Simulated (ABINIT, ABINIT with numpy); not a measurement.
Entries from a set of simulations; values are calculated unless marked as measured.

```
Zero-point renormalisation of the gap of AlAs by perturbation theory
1.0
     3.96944    0.00000    0.00000
    -1.98472    3.43763    0.00000
     0.00000    0.00000    6.51870
Al As
2 2
Direct
  0.33333 0.66667 0.00068
  0.66667 0.33333 0.50068
  0.33333 0.66667 0.37532
  0.66667 0.33333 0.87532
# method: DFT LDA, scalar-relativistic, plane waves, PseudoDojo norm-conserving pseudopotentials
# program: ABINIT 10.8.3 and ABINIT with numpy post-processing
# settings of one run: cutoff 40 Ha, 6×6×4 k-mesh, fixed occupations
# cost: 13 runs, 2.1 h in all on 4 MPI ranks of Arm Neoverse V1, shared host (the runs of this entry)
# notes: The program’s warnings: For k-point number: 1,
 and nkpt*nsppol (21) is not a multiple of nproc spkpt (4)
. The last refinement of the mesh changed the shift by +11 meV, so the sum is not converged. Thermal expansion and anharmonic terms are left out, and cutoffs and meshes are modest. Spin–orbit coupling is left out, which can shift and split bands of the heavier elements.
# Kohn–Sham gap: 1.64 eV
# zero-point shift of the gap, 3×3×2 wavevectors: -101 meV on the mass shell, -85 meV linearised
# zero-point shift of the gap, 6×6×4 wavevectors: -84 meV on the mass shell, -76 meV linearised
# zero-point shift of the gap, 9×9×6 wavevectors: -79 meV on the mass shell, -73 meV linearised
# zero-point shift of the gap, 12×12×8 wavevectors: -74 meV on the mass shell, -69 meV linearised
# zero-point shift of the gap, 18×18×12 wavevectors: -63 meV on the mass shell, -58 meV linearised
# shift at 300 K, densest mesh: -170 meV
```

[Launcher and loader lines and one remark on files are left out of these logs.]

[Logs are printed without paths, hosts, clocks, repeated set-up lines and the standing remarks that a program may print on its own settings, such as how far it seeks lower states.]

[Hosts, paths, dates, database ids (printed as entryN), source tags and the programs' standing remarks are cut or masked in the printed files.]
